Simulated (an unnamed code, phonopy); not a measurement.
# AgCl (Chlorargyrite): pressure against volume, fitted and tested on a withheld row

The database entry behind the starting cell differs from later determinations by our own check (an axis about 1.4 % short against later determinations), so it need not match the best structure at ambient conditions.

System: AgCl (Chlorargyrite), 1 Ag and 1 Cl in the cell, space group Fm-3m. From the study “AgCl (Chlorargyrite, Fm-3m): a volume series of phonon spectra”.

Method: DFT LDA, scalar-relativistic, plane waves, PAW (unnamed code). Settings shared by all rows: cutoff 420 eV.

The table, with one value held back:

| volume (Å³/atom) | pressure (GPa) |
| --- | --- |
| 18.61 | ? |
| 18.898 | 1.094 |
| 19.186 | 0.003 |
| 19.474 | -0.992 |
| 19.761 | -1.899 |
| 20.145 | -2.982 |

Choose a law, fit it, and give the withheld pressure (volume = 18.61 Å³/atom).

**Law.** The bulk modulus is B = −dP/d ln V, and it changes with volume, so the pressure is fitted as a parabola in u = ln(V/19.474). In symbols, P = c0 + c1 u + c2 u², with pressure in GPa.

**Fit.** Least squares on 5 rows gives c0 = -0.99283, c1 = -64.4236 and c2 = 168.593.

| volume (Å³/atom) | u | computed | fit | computed − fit |
| --- | --- | --- | --- | --- |
| 18.898 | -0.030024 | 1.094 | 1.0934 | 0.0006 |
| 19.186 | -0.014899 | 0.003 | 0.0045 | -0.0015 |
| 19.474 | 0 | -0.992 | -0.9928 | 0.0008 |
| 19.761 | 0.01463 | -1.899 | -1.8993 | 0.0003 |
| 20.145 | 0.033876 | -2.982 | -2.9818 | -0.0002 |

At V = 19.474, where u = 0, the slope gives B = −dP/d ln V = 64.4 GPa. The fit crosses zero pressure at u = -0.0148, V = 19.19 Å³/atom.

**Prediction.** At volume = 18.61 Å³/atom, u = -0.045381, so the law predicts 2.2780 GPa. The computed value is 2.292 GPa, 0.0140 above the prediction (0.6 % of it). The row lies beyond the fitted rows, so this is an extrapolation. The miss is 17 times the rms residual of the fit, 0.0008.

Wall times in the study that this comes from, which may hold more runs than are used here (unnamed code, LDA, AgCl, 2 atoms, cutoff 420 eV), all on 4 threads of Intel Xeon Platinum 8488C (Sapphire Rapids), shared host:

| run | k-mesh | q-mesh | runs | wall time |
| --- | --- | --- | --- | --- |
| SCF | 6×6×6 | – | 1 | 1.4 s |
| cell relaxation | 8×8×8 | – | 2 | 1.7 to 1.8 s each |
| DFPT phonons | 8×8×8 | 4×4×4 | 6 | 56 to 62 s each |
| SCF | 8×8×8 | – | 5 | 0.45 to 0.56 s each |

[Hosts, paths, dates, database ids (printed as entryN), source tags and the programs' standing remarks are cut or masked in the printed files.]

[A step with changed settings may run another functional than the one named; its input shows which.]
